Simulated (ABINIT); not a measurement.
Two runs on CdSe (F-43m).

```cif
data_structure
_symmetry_space_group_name_H-M 'P 1'
_symmetry_Int_Tables_number 1
_cell_length_a 4.3420
_cell_length_b 4.3420
_cell_length_c 4.3420
_cell_angle_alpha 60.000
_cell_angle_beta 60.000
_cell_angle_gamma 60.000
_cell_volume 57.88
loop_
_atom_site_label
_atom_site_type_symbol
_atom_site_fract_x
_atom_site_fract_y
_atom_site_fract_z
_atom_site_occupancy
Cd1 Cd 0.00000 0.00000 0.00000 1
Se2 Se 0.75000 0.75000 0.75000 1
```

The cell and positions are those that the Materials Project relaxed with its own functionals (PBE, PBE+U or r2SCAN), kept fixed.

The first (ABINIT, G0W0 on PBE, norm-conserving files, 4×4×4 mesh, 173 bands, screening to 163.3 eV, Godby-Needs plasmon pole) moved the gap on the mesh from 0.55 eV to 1.15 eV.

What gap does the second give (ABINIT, evGW on PBE, norm-conserving files, 4×4×4 mesh, 173 bands, screening to 163.3 eV, Godby-Needs plasmon pole, carried to self-consistency)?

1.44 eV, that is +0.28 eV from the first. Updating W too weakens the screening and widens the gap further.

The 4×4×4 mesh is coarse for this cell, which bears on the long-range parts of exchange and screening.

In the updated screening the q = 0 part is built from Kohn-Sham bands under a rigid shift, the other q from the quasiparticle levels.

Wall times in the study that this comes from, which may hold more runs than are used here (ABINIT, PBE, CdSe, 2 atoms, cutoff 48 Ha), all on 8 MPI ranks of Intel Xeon Platinum 8259CL at 2.50GHz (Skylake/Cascade Lake), shared host:

| run | k-mesh | bands | screening cutoff | frequencies | runs | wall time |
| --- | --- | --- | --- | --- | --- | --- |
| SCF | 6×6×6 | – | – | – | 1 | 30 s |
| states at fixed density | 4×4×4 | 189 | – | – | 1 | 88 s |
| screening | 4×4×4 | 173 | 6 Ha | plasmon pole | 1 | 2.3 min |
| G0W0 self-energy | 4×4×4 | 173 | 6 Ha | plasmon pole | 1 | 12 s |
| screening, one cycle | 4×4×4 | 173 | 6 Ha | plasmon pole | 6 | 17 s to 2.4 min each |
| evGW self-energy, one cycle | 4×4×4 | 173 | 6 Ha | plasmon pole | 3 | 4.9 to 5 min each |

Each time is that of one step. Some steps read the files of earlier runs, which need not all be listed here.

[Paths, hosts, dates, memory and timing lines, banners, echoed tables and standing remarks are left out of the program output.]

[Logs are printed without paths, hosts, clocks, repeated set-up lines and the standing remarks that a program may print on its own settings, such as how far it seeks lower states.]

[Runs of the session that timed out or met a known fault of the program may be left out.]

[Hosts, paths, dates, database ids (printed as entryN), source tags and the programs' standing remarks are cut or masked in the printed files.]

[G0W0 gaps are taken among the corrected bands and points alone; a level outside them can change the order at an edge.]

[Where the unnamed code stands beside ABINIT at settings called matched, ABINIT's density can come from a denser mesh and the files from another edition; pairs whose starting gaps differed by over 0.03 eV were left out, so agreement reads better than it is.]
